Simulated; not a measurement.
**CrWN2: parallel and opposed starts**

Wanted: the moments of CrWN2 and the energy of each order that was tried.

Program: an electronic-structure code. Level of theory: LDA with U = 3.5 eV on Cr d; plane-wave spin-polarised DFT, collinear, default PAW files, self-consistent single point. Results are calculated unless marked as measured.

## 1. Set-up

It takes space group R3m (No. 160, trigonal). The conventional cell has a = 2.857 Å, b = 2.857 Å, c = 15.989 Å, α = 90.00°, β = 90.00°, γ = 120.00°. Cr has 6 N at 2.11 Å nearest. Nearest to W lie 6 N at 2.13 to 2.14 Å. N has 3 Cr at 2.11 Å and 3 W at 2.14 Å nearest. N has 3 Cr at 2.11 Å and 3 W at 2.13 Å nearest. Farther neighbours and most contacts between anions are not listed.

Structure file:

```
Cr W N
1.0
     1.42846    0.82472    5.32955
    -1.42846    0.82472    5.32955
     0.00000   -1.64944    5.32955
Cr W N
1 1 2
Direct
  0.83209 0.83209 0.83209
  0.99839 0.99839 0.99839
  0.41695 0.41695 0.41695
  0.24737 0.24737 0.24737
```

## 2. Start 1: ferro +

A self-consistent run from these starting moments shows which magnetic state they lead to.

All moments start parallel, the simplest order.

File input.yaml:

```yaml
crystal:
  lattice:
    - [1.4284568561, 0.8247199504, 5.3295469576]
    - [-1.4284568561, 0.8247199504, 5.3295469576]
    - [0.0, -1.6494399008, 5.3295469576]
  atoms:
    - { symbol: Cr, position: [0.832094, 0.832094, 0.832094], spin: 3.0 }
    - { symbol: W, position: [0.998388, 0.998388, 0.998388] }
    - { symbol: "N", position: [0.416951, 0.416951, 0.416951] }
    - { symbol: "N", position: [0.247368, 0.247368, 0.247368] }
magnetization:
  spin_polarized: true
kpoints:
  mp_grid: { grid: [12, 12, 12] }
hamiltonian:
  xc: lda
  hubbard: { sites: [{ species: Cr, l: d, u_eff: 3.5 }] }
scf:
  occupations: { method: fermi_dirac, width: 0.05 }
checkpoint:
  write: ground.run
  compress: false
  write_wavefunctions: false
  write_every: 100000
```

Command:

```sh
dft run input.yaml --threads 2 --pin off --max-ram 5120MiB --backend cpu --events-out ev --progress --plain --runs-dir out
```

Numbers of over 12 decimals in the logs are rounded to 6 here.

What it wrote:

```text
basis.fft_grid_basis auto: the FFT boxes are laid along the combinations [[1, 0, -1], [0, 1, -1], [0, 0, 1]] of the cell's own vectors, 2.857, 2.857 and 5.579 Å long. The dense box has 20×20×40 points. Along the cell's own vectors, as sized, it would have 40×40×40, 4.00 times as many. Of the 6 symmetry operations that the crystal satisfies within crystal.symmetry.tolerance (time reversal apart; of a slab, those that  [...]
Cr: projections on atomic orbitals take those of the free atom [Ne] 3s2 3p6 3d5 4s1, of charge +0.00 (hamiltonian.pseudopotentials.projection_atoms); the dataset's partial waves leave at most 7.0e-7 of an orbital's norm unspanned inside its sphere
W: projections on atomic orbitals take those of the free atom [Kr 4d10 4f14] 5s2 5p6 5d4 6s2, of charge +0.00 (hamiltonian.pseudopotentials.projection_atoms); the dataset's partial waves leave at most 6.5e-5 of an orbital's norm unspanned inside its sphere
N: projections on atomic orbitals take those of the free atom [He] 2s2 2p3, of charge +0.00 (hamiltonian.pseudopotentials.projection_atoms); the dataset's partial waves leave at most 9.3e-9 of an orbital's norm unspanned inside its sphere
Engine: dft, aarch64-unknown-linux-gnu
Pseudopotentials: kind: paw
Pseudopotential: Cr, paw, valence charge 14, recommended cutoff 420 eV (normal), Cr.paw
Pseudopotential: W, paw, valence charge 14, recommended cutoff 420 eV (normal), W.paw
Pseudopotential: N, paw, valence charge 5, recommended cutoff 420 eV (normal), N.paw
Functional definition: SPW92
  exchange = slater_x
  correlation = pw_c
Crystal: 4 atoms, lattice volume = 37.672 Å³
Basis set: ecut = 420 eV, 749 PW (Γ), FFT grids on a1−a3, a2−a3, a3
Bands: 25, of which v1, the nominal top of the filled ones, is band 19 counted from 1 (18 counted from 0)
Symmetry: 6 space group operations
Space group: R3m (ITA 160), of the structure as read, at distance tolerance 3.4e-5 Å
Magnetic group: BNS 160.65 (UNI 1295), of the structure as read, at distance tolerance 3.4e-5 Å
k-points: 189 of 1728 (time reversal used)
Non-local potential: Cr, projectors of the file, l = 0: 3, l = 1: 2, l = 2: 3, l = 3: 1
Non-local potential: W, projectors of the file, l = 0: 3, l = 1: 2, l = 2: 2, l = 3: 1
Non-local potential: N, projectors of the file, l = 0: 2, l = 1: 2, l = 2: 1
PAW form: soft (Blöchl's): semilocal exchange-correlation on the pseudo side does not see the compensation charge
PAW frozen core: Cr, regenerated for the run's functional, and the local potential with it (the file was generated under x = pbe(κ = 0.804, μ = 0.219515), c = pbe(β = 0.066725))
PAW frozen core: W, regenerated for the run's functional, and the local potential with it (the file was generated under x = pbe(κ = 0.804, μ = 0.219515), c = pbe(β = 0.066725))
PAW frozen core: N, regenerated for the run's functional, and the local potential with it (the file was generated under x = pbe(κ = 0.804, μ = 0.219515), c = pbe(β = 0.066725))
PAW one-centre angular grid: Cr, 590 points (default); XC on 64 Gauss nodes
PAW one-centre angular grid: W, 590 points (default); XC on 64 Gauss nodes
PAW one-centre angular grid: N, 110 points (default); XC on 64 Gauss nodes
Initial density: superposition of atomic densities (chi_scale 0.1, normalization cell, long waves kept (reshape's long-wave potential 0.35 eV rms))
Starting moments: Σ|m| = 3 μB on 1 of 4 sites
Initial wavefunctions: pseudopotential atomic-orbital guess
Functional: x = slater, c = lda
SCF iter   1: F=—  HF=-14203.996460 eV  |F-HF|=—  |Δ(HF+E_count)|=         —  Δρ=1.28e-1 (↑1.28e-1 ↓8.20e-2)  dr2=4.15e1  dr2_m=5.02e-1  M=3.860 μB ∫|m|=3.927 μB  β_m=1.00  ethr=3.10e-3  ⟨swp⟩=5.8  Hψ=37630  notcnv=0
preconditioner: auto → Kerker (q_TF=auto, 2.732 Å⁻¹)  [metal: Δε(μ)=0.009 eV  Ē_g=10.287 eV  σ=0.050 eV  W_gap=0.04  n_scr=16 (ndim 8)  ℏωp=28.4 eV  f_vac=0.000  D(μ)=1.58/eV (n_scr^D=16)]
spin=Collinear: Kerker preconditioning applied to the charge; magnetization (m = ρ↑ − ρ↓) channel mixes plain (no charge-response kernel on spin).
SCF iter   2: F=—  HF=-14200.472133 eV  |F-HF|=—  |Δ(HF+E_count)|=    3.52e0  Δρ=4.12e-2 (↑3.91e-2 ↓4.12e-2)  dr2=5.98e0  dr2_m=6.68e-2  M=3.786 μB ∫|m|=3.855 μB  β_m=0.30  ethr=3.10e-3  ⟨swp⟩=3.0  Hψ=22064  notcnv=0  defer=252
SCF iter   3: F=—  HF=-14199.917946 eV  |F-HF|=—  |Δ(HF+E_count)|=   5.54e-1  Δρ=2.62e-2 (↑2.62e-2 ↓2.05e-2)  dr2=1.31e0  dr2_m=5.59e-2  M=3.749 μB ∫|m|=3.829 μB  β_m=0.30  ethr=3.10e-3  ⟨swp⟩=2.7  Hψ=16276  notcnv=0  defer=215
SCF iter   4: F=—  HF=-14199.887278 eV  |F-HF|=—  |Δ(HF+E_count)|=   3.07e-2  Δρ=2.07e-2 (↑2.07e-2 ↓1.03e-2)  dr2=2.15e-1  dr2_m=3.76e-2  M=3.711 μB ∫|m|=3.811 μB  β_m=0.30  ethr=3.10e-3  ⟨swp⟩=2.2  Hψ=14069  notcnv=0  defer=203
SCF iter   5: F=—  HF=-14199.927701 eV  |F-HF|=—  |Δ(HF+E_count)|=   4.04e-2  Δρ=8.10e-3 (↑7.83e-3 ↓8.10e-3)  dr2=1.98e-2  dr2_m=1.75e-2  M=3.713 μB ∫|m|=3.824 μB  β_m=1.00  ethr=5.66e-4  ⟨swp⟩=2.1  Hψ=16245  notcnv=0  defer=202
SCF iter   6: F=—  HF=-14199.976030 eV  |F-HF|=—  |Δ(HF+E_count)|=   4.83e-2  Δρ=3.88e-3 (↑3.88e-3 ↓3.18e-3)  dr2=1.72e-2  dr2_m=1.01e-3  M=3.693 μB ∫|m|=3.835 μB  β_m=0.30  ethr=5.22e-5  ⟨swp⟩=2.2  Hψ=15607  notcnv=0  defer=202
SCF iter   7: F=—  HF=-14199.993058 eV  |F-HF|=—  |Δ(HF+E_count)|=   1.70e-2  Δρ=3.92e-3 (↑3.92e-3 ↓1.80e-3)  dr2=1.37e-2  dr2_m=7.01e-4  M=3.716 μB ∫|m|=3.854 μB  β_m=1.00  ethr=4.52e-5  ⟨swp⟩=2.2  Hψ=16647  notcnv=0  defer=202
SCF iter   8: F=—  HF=-14200.000616 eV  |F-HF|=—  |Δ(HF+E_count)|=   7.56e-3  Δρ=1.32e-3 (↑1.32e-3 ↓1.10e-3)  dr2=3.04e-4  dr2_m=4.23e-4  M=3.688 μB ∫|m|=3.835 μB  β_m=0.30  ethr=3.59e-5  ⟨swp⟩=1.7  Hψ=12807  notcnv=0  defer=202
SCF iter   9: F=—  HF=-14200.007025 eV  |F-HF|=—  |Δ(HF+E_count)|=   6.41e-3  Δρ=1.22e-3 (↑1.22e-3 ↓8.95e-4)  dr2=2.08e-4  dr2_m=3.72e-4  M=3.679 μB ∫|m|=3.827 μB  β_m=0.30  ethr=7.99e-7  ⟨swp⟩=2.0  Hψ=16532  notcnv=0  defer=202
SCF iter  10: F=—  HF=-14200.010513 eV  |F-HF|=—  |Δ(HF+E_count)|=   3.49e-3  Δρ=1.48e-3 (↑1.48e-3 ↓7.72e-4)  dr2=4.96e-4  dr2_m=4.12e-4  M=3.670 μB ∫|m|=3.818 μB  β_m=0.30  ethr=5.47e-7  ⟨swp⟩=2.1  Hψ=11961  notcnv=0  defer=202
[...]
SCF iter  16: F=—  HF=-14200.014948 eV  |F-HF|=—  |Δ(HF+E_count)|=   1.51e-4  Δρ=5.09e-4 (↑4.18e-4 ↓5.09e-4)  dr2=7.16e-6  dr2_m=7.39e-5  M=3.647 μB ∫|m|=3.792 μB  β_m=0.30  ethr=2.34e-7  ⟨swp⟩=2.0  Hψ=14655  notcnv=0  defer=201
Mixer restart at iter 16: flushing history
spin-set hold released at iteration 16 (site moments' squared step at or under half its running peak, from the soft ceiling on): the magnetisation degrees of freedom join the quasi-Newton model from the next iteration; the mixer history was flushed
SCF iter  17: F=—  HF=-14200.015050 eV  |F-HF|=—  |Δ(HF+E_count)|=   1.02e-4  Δρ=5.52e-4 (↑5.52e-4 ↓4.21e-4)  dr2=9.64e-6  dr2_m=8.11e-5  M=3.643 μB ∫|m|=3.789 μB  β_m=0.65  ethr=1.88e-8  ⟨swp⟩=2.0  Hψ=11592  notcnv=0  defer=201
SCF iter  18: F=—  HF=-14200.015188 eV  |F-HF|=—  |Δ(HF+E_count)|=   1.38e-4  Δρ=4.97e-4 (↑4.97e-4 ↓2.92e-4)  dr2=3.35e-5  dr2_m=5.22e-5  M=3.638 μB ∫|m|=3.783 μB  β_m=0.76  ethr=1.88e-8  ⟨swp⟩=2.1  Hψ=16131  notcnv=0  defer=201
SCF iter  19: F=—  HF=-14200.015266 eV  |F-HF|=—  |Δ(HF+E_count)|=   7.85e-5  Δρ=2.03e-4 (↑2.03e-4 ↓7.21e-5)  dr2=1.10e-5  dr2_m=5.98e-6  M=3.630 μB ∫|m|=3.775 μB  β_m=0.84  ethr=1.88e-8  ⟨swp⟩=2.4  Hψ=16740  notcnv=0  defer=201
SCF iter  20: F=—  HF=-14200.015268 eV  |F-HF|=—  |Δ(HF+E_count)|=   2.09e-6  Δρ=4.09e-5 (↑4.09e-5 ↓3.43e-5)  dr2=2.08e-6  dr2_m=8.96e-8  M=3.629 μB ∫|m|=3.773 μB  β_m=0.92  ethr=1.88e-8  ⟨swp⟩=2.0  Hψ=16331  notcnv=0  defer=201
SCF iter  21: F=—  HF=-14200.015268 eV  |F-HF|=—  |Δ(HF+E_count)|=   1.87e-7  Δρ=1.30e-5 (↑1.30e-5 ↓6.82e-6)  dr2=2.01e-7  dr2_m=5.78e-9  M=3.629 μB ∫|m|=3.773 μB  β_m=0.87  ethr=5.47e-9  ⟨swp⟩=2.0  Hψ=12203  notcnv=0  defer=200
iter 22 met the thresholds in force, and the SCF goes on: an eigenvalue changes by 0.70 meV, over its tolerance of 0.50 meV (output.eigenvalues, Limitations)
SCF iter  22: F=-14200.015268 eV  HF=-14200.015268 eV  |F-HF|=2.06e-8  |Δ(HF+E_count)|=   3.05e-8  Δρ=6.63e-6 (↑6.63e-6 ↓3.41e-6)  dr2=2.50e-8  dr2_m=4.05e-9  M=3.629 μB ∫|m|=3.773 μB  β_m=0.88  ethr=2.63e-10  ⟨swp⟩=2.2  Hψ=18090  notcnv=0
SCF iter  23: F=-14200.015268 eV  HF=-14200.015268 eV  |F-HF|=1.28e-9  |Δ(HF+E_count)|=   3.23e-9  Δρ=1.22e-6 (↑1.22e-6 ↓9.57e-7)  dr2=1.82e-9  dr2_m=1.14e-10  M=3.629 μB ∫|m|=3.773 μB  ethr=6.57e-11  ⟨swp⟩=1.0  Hψ=25015  notcnv=0
SCF 1 converged in 23 iterations: F = -14200.015268 eV  dr2 = 1.82e-9
  greatest PAW one-centre occupation: 1.000 electrons in one spin orbital (limit 2), on the Cr atom at site 0 (counted from 0), in its partial waves of l = 0
SCF converged after 23 iterations
an eigenvalue changed by more than its tolerance at an iteration that met the thresholds in force, so the SCF went on 1 time: the last check found none over its tolerance
Magnetization: 3.6291 μB (20.8146 up, 17.1854 down)
Absolute magnetization: 3.7730 μB (∫|ρ↑−ρ↓|, with the PAW one-centre terms)
Spin contamination: 0.0989 ħ² per cell (⟨S²⟩ above its minimum at these occupations)
Per-site moments (μB) at R_I (Å): [(2.876927, 0.868367), (0.112254, 0.878889), (0.00280069, 0.868367), (-0.034408, 0.868904)]
Free energy (F): -14200.015268 eV
Harris-Foulkes:  -14200.015268 eV  (|F-HF|=1.28e-9)
Internal energy: -14200.003317 eV  (E = F + TS)
E sigma→0 (E₀):  -14200.009292 eV
Entropy (-TS):   -0.011951 eV (-2.988 meV/atom)
Fermi energy:    20.545921 eV
--- Per-component energies (eV) ---
  E_band       = -174.088928
  E_kinetic    = 1062.309011
  E_local      = -2117.163464  (includes V_loc(G=0)·N_el)
  E_nonlocal   = 188.588766
  E_hartree    = 841.433829
  E_xc         = -523.888425
  E_vxc        = -570.446840  (∫ρ·V_xc dr)
  E_hubbard    = 1.950255  (on-site DFT+U / exact-exchange correction)
  E_vhub       = -4.469904  (the Hubbard potential's part of the band-sum identity)
  E_paw        = -9690.867369  (= ΣΔE_a)
  E_vpaw       = -415.775657  (= ΣTr[D̂ρ^β])
  E_aug_tail   = 0.000422  (compensation charges beyond the density's cutoff)
  E_ewald      = -3963.174708
  E_core_change = 0.808366  (= ΣΔE_core)
  E_smearing   = -0.011951  (= −TS)
  E_closure    = 0.000000  (closes the sum)
  Σ components = -14200.015268   (vs F -14200.015268, Δ=0.00e0)
Occupation matrices written to <dir>
```

It took 39 s on 2 threads of Arm Neoverse V2, shared host; peak memory 0.66 GiB.

The column dr2 measures how far the density is from self-consistency, as an energy; F and HF (Harris–Foulkes) agree once it is small.

Site moment by atom:

| atom | site moment (μB) |
| --- | --- |
| Cr1 | 2.88 |
| W2 | 0.11 |
| N3 | 0.00 |
| N4 | -0.03 |

The run ends ferromagnetic, with moments up to 2.88 μB.

## 3. Order 2, typed as antiferro q=(0,1/2,1/2) +−

Wavevectors q are in fractions of the reciprocal vectors of the first cell as typed.

Opposed moments come next; the k mesh has the same density, so that energies compare.

To compare like with like, the orbital state of the lowest run so far is carried over.

This order needs a doubled cell of 8 atoms.

File input.yaml:

```yaml
crystal:
  lattice:
    - [1.4284568561, 0.8247199504, 5.3295469576]
    - [-2.8569137122, 1.6494399008, 10.6590939152]
    - [-1.4284568561, -0.8247199504, 10.6590939152]
  atoms:
    - { symbol: Cr, position: [0.832094, 0.0, 0.832094], spin: 3.0 }
    - { symbol: Cr, position: [0.832094, 0.5, 0.832094], spin: -3.0 }
    - { symbol: W, position: [0.998388, 0.0, 0.998388] }
    - { symbol: W, position: [0.998388, 0.5, 0.998388] }
    - { symbol: "N", position: [0.416951, 0.0, 0.416951] }
    - { symbol: "N", position: [0.416951, 0.5, 0.416951] }
    - { symbol: "N", position: [0.247368, 0.0, 0.247368] }
    - { symbol: "N", position: [0.247368, 0.5, 0.247368] }
magnetization:
  spin_polarized: true
kpoints:
  mp_grid: { grid: [12, 6, 12] }
hamiltonian:
  xc: lda
  hubbard:
    occupation_matrices:
      a0_more:
        matrix:
          - [0.969, 0.0, 0.0, 0.0, 0.0]
          - [0.0, 0.6998, 0.0, 0.0, -0.1822]
          - [0.0, 0.0, 0.6998, -0.1822, 0.0]
          - [0.0, 0.0, -0.1822, 0.87, 0.0]
          - [0.0, -0.1822, 0.0, 0.0, 0.87]
      a0_less:
        matrix:
          - [0.1333, 0.0, 0.0, 0.0, 0.0]
          - [0.0, 0.1526, 0.0, 0.0, 0.0541]
          - [0.0, 0.0, 0.1526, 0.0541, 0.0]
          - [0.0, 0.0, 0.0541, 0.118, 0.0]
          - [0.0, 0.0541, 0.0, 0.0, 0.118]
    sites:
      - { site: 0, l: d, u_eff: 3.5, starting_ns: [{ spin: up, occupation_matrix: a0_more }, { spin: down, occupation_matrix: a0_less }] }
      - { site: 1, l: d, u_eff: 3.5, starting_ns: [{ spin: up, occupation_matrix: a0_less }, { spin: down, occupation_matrix: a0_more }] }
scf:
  occupations: { method: fermi_dirac, width: 0.05 }
  lower_state_search: "off"
checkpoint:
  write: ground.run
  compress: false
  write_wavefunctions: false
  write_every: 100000
```

What it wrote:

```text
[...]
Crystal: 8 atoms, lattice volume = 75.343 Å³
Basis set: ecut = 420 eV, 1487 PW (Γ), FFT grids on a1, a2−a3, −2a1+a3
Bands: 50, of which v1, the nominal top of the filled ones, is band 38 counted from 1 (37 counted from 0)
Symmetry: 2 space group operations
[...]
k-points: 260 of 864 (time reversal used)
[...]
Starting moments: Σ|m| = 6 μB on 2 of 8 sites
Starting magnetic order: antiferromagnet; a translation exchanges its spin sublattices: spin-degenerate at every k-point
[...]
SCF iter   1: F=—  HF=-28407.578490 eV  |F-HF|=—  |Δ(HF+E_count)|=         —  Δρ=9.55e-2 (↑9.55e-2 ↓9.55e-2)  dr2=6.22e1  dr2_m=8.68e-1  M=0.000 μB ∫|m|=7.460 μB  β_m=1.00  ethr=3.10e-3  ⟨swp⟩=5.9  Hψ=43046  notcnv=0  defer=146
[...]
SCF iter   9: F=—  HF=-28400.359235 eV  |F-HF|=—  |Δ(HF+E_count)|=   2.78e-3  Δρ=5.42e-4 (↑5.42e-4 ↓5.42e-4)  dr2=9.60e-5  dr2_m=1.66e-4  M=0.000 μB ∫|m|=7.067 μB  β_m=0.30  ethr=6.65e-7  ⟨swp⟩=2.0  Hψ=22398  notcnv=0  defer=834
[...]
spin-set hold released at iteration 9 (site moments contracting): the magnetisation degrees of freedom join the quasi-Newton model from the next iteration; the mixer history was flushed
SCF iter  10: F=—  HF=-28400.360906 eV  |F-HF|=—  |Δ(HF+E_count)|=   1.67e-3  Δρ=5.53e-4 (↑5.53e-4 ↓5.53e-4)  dr2=1.16e-4  dr2_m=1.56e-4  M=0.000 μB ∫|m|=7.065 μB  β_m=0.60  ethr=1.26e-7  ⟨swp⟩=2.0  Hψ=21395  notcnv=0  defer=840
[...]
SCF iter  17: F=-28400.365097 eV  HF=-28400.365097 eV  |F-HF|=1.07e-8  |Δ(HF+E_count)|=   1.19e-8  Δρ=2.06e-6 (↑2.06e-6 ↓2.06e-6)  dr2=1.25e-8  dr2_m=1.47e-9  M=0.000 μB ∫|m|=7.053 μB  ethr=9.02e-11  ⟨swp⟩=1.0  Hψ=31961  notcnv=0
SCF 1 converged in 17 iterations: F = -28400.365097 eV  dr2 = 1.25e-8
[...]
SCF converged after 17 iterations
[...]
Magnetization: 0.0000 μB (38.0000 up, 38.0000 down)
Absolute magnetization: 7.0647 μB (∫|ρ↑−ρ↓|, with the PAW one-centre terms)
[...]
Per-site moments (μB) at R_I (Å): [(2.813850, 0.868367), (-2.813850, 0.868367), (0.018334, 0.878889), (-0.018334, 0.878889), (0.010134, 0.868367), (-0.010134, 0.868367), (0.00938384, 0.868904), (-0.00938384, 0.868904)]
Free energy (F): -28400.365097 eV
[...]
Internal energy: -28400.345513 eV  (E = F + TS)
E sigma→0 (E₀):  -28400.355305 eV
Entropy (-TS):   -0.019584 eV (-2.448 meV/atom)
Fermi energy:    20.447424 eV
[...]
--- Specified on-site occupations, and those of the state reported ---
  electrons in the specified blocks: 9.5662 specified, 9.5795 found
  site 1 (l=d) ↓: largest change of an orbital's occupation 0.0854; electrons 4.1086 specified, 4.0668 found; spectral distance 0.1199
  site 0 (l=d) ↑: largest change of an orbital's occupation 0.0854; electrons 4.1086 specified, 4.0668 found; spectral distance 0.1199
[...]
Occupation matrices written to <dir>
```

Wall time 92 s (2 threads); peak memory 1.5 GiB.

Site moment by atom:

| atom | site moment (μB) |
| --- | --- |
| Cr1 | 2.81 |
| Cr2 | -2.81 |
| W3 | 0.02 |
| W4 | -0.02 |
| N5 | 0.01 |
| N6 | -0.01 |
| N7 | 0.01 |
| N8 | -0.01 |

The run ends antiferromagnetic, with moments up to 2.81 μB, 41.8 meV an atom below the first run in free energy.

## 4. Start 3: antiferro q=(1/2,1/2,1/2) +−

The shells start from the occupation matrices of the lowest run so far, in the hope that the orders share one orbital state.

This order needs a doubled cell of 8 atoms.

This run holds the same structure in another cell (a 5.579 → 11.158 Å, b 11.158 → 10.786 Å, α 14.8 → 15.2°, β 26.0 → 14.8°, γ 29.7 → 14.8°).

File input.yaml:

```yaml
crystal:
  lattice:
    - [2.8569137122, 1.6494399008, 10.6590939152]
    - [0.0, 1.6494399008, 10.6590939152]
    - [1.4284568561, -0.8247199504, 10.6590939152]
  atoms:
    - { symbol: Cr, position: [0.583953, 0.832094, 0.832094], spin: 3.0 }
    - { symbol: Cr, position: [0.083953, 0.832094, 0.832094], spin: -3.0 }
    - { symbol: W, position: [0.500806, 0.998388, 0.998388] }
    - { symbol: W, position: [0.000806, 0.998388, 0.998388] }
    - { symbol: "N", position: [0.7915245, 0.416951, 0.416951] }
    - { symbol: "N", position: [0.2915245, 0.416951, 0.416951] }
    - { symbol: "N", position: [0.876316, 0.247368, 0.247368] }
    - { symbol: "N", position: [0.376316, 0.247368, 0.247368] }
magnetization:
  spin_polarized: true
kpoints:
  mp_grid: { grid: [6, 12, 12] }
hamiltonian:
  xc: lda
  hubbard:
    occupation_matrices:
      a0_more:
        matrix:
          - [0.9506, -0.001, -0.0006, 0.0048, 0.0084]
          - [-0.001, 0.7342, 0.0445, 0.0329, -0.1596]
          - [-0.0006, 0.0445, 0.6828, -0.1975, 0.0329]
          - [0.0048, 0.0329, -0.1975, 0.8313, 0.0318]
          - [0.0084, -0.1596, 0.0329, 0.0318, 0.868]
      a0_less:
        matrix:
          - [0.1332, 0.0024, 0.0014, 0.0035, 0.006]
          - [0.0024, 0.1689, -0.0032, 0.0033, 0.0589]
          - [0.0014, -0.0032, 0.1725, 0.0551, 0.0033]
          - [0.0035, 0.0033, 0.0551, 0.1232, 0.0017]
          - [0.006, 0.0589, 0.0033, 0.0017, 0.1251]
    sites:
      - { site: 0, l: d, u_eff: 3.5, starting_ns: [{ spin: up, occupation_matrix: a0_more }, { spin: down, occupation_matrix: a0_less }] }
      - { site: 1, l: d, u_eff: 3.5, starting_ns: [{ spin: up, occupation_matrix: a0_less }, { spin: down, occupation_matrix: a0_more }] }
scf:
  occupations: { method: fermi_dirac, width: 0.05 }
  lower_state_search: "off"
checkpoint:
  write: ground.run
  compress: false
  write_wavefunctions: false
  write_every: 100000
```

What it wrote:

```text
[...]
SCF iter  16: F=—  HF=-28400.023609 eV  |F-HF|=—  |Δ(HF+E_count)|=   3.49e-8  Δρ=1.78e-5 (↑1.78e-5 ↓1.37e-5)  dr2=3.71e-7  dr2_m=7.24e-8  M=-0.000 μB ∫|m|=7.463 μB  β_m=0.85  ethr=3.03e-9  ⟨swp⟩=2.0  Hψ=44134  notcnv=0  defer=2922
iter 17 met the thresholds in force, and the SCF goes on: an eigenvalue changes by 1.16 meV, over its tolerance of 0.50 meV (output.eigenvalues, Limitations)
SCF iter  17: F=-28400.023609 eV  HF=-28400.023609 eV  |F-HF|=6.31e-8  |Δ(HF+E_count)|=   2.25e-8  Δρ=6.99e-6 (↑6.54e-6 ↓6.99e-6)  dr2=6.80e-8  dr2_m=1.53e-8  M=0.000 μB ∫|m|=7.463 μB  β_m=0.89  ethr=1.32e-10  ⟨swp⟩=1.0  Hψ=100185  notcnv=0
```

It took 4.9 min on 2 threads; peak memory 2.7 GiB.

Residual by cycle:

cycle, log10 residual and a bar from the least value:
```
        1        1.8 ##############################
        2        1.1 ############################
        4       -0.3 #######################
        5       -1.4 ###################
        7       -2.2 #################
        8       -3.0 ##############
       10       -4.1 ##########
       11       -3.5 ############
       13       -4.6 #########
       14       -5.1 #######
       16       -6.4 ##
       17       -7.2
```

The run was cut off at its time limit.

After 17 cycles the residual stands at 6.8e-8.

[end of part 1 of 2]

[Logs and program files are shortened in this print: banners, set-up blocks, solver, clock and traceback lines can be left out without a mark of their own.]

[Logs are printed without paths, hosts, clocks, repeated set-up lines and the standing remarks that a program may print on its own settings, such as how far it seeks lower states.]

[Hosts, paths, dates, database ids (printed as entryN), source tags and the programs' standing remarks are cut or masked in the printed files.]

[Where a cell is said to come from a database of computed structures, the database is the Materials Project.]
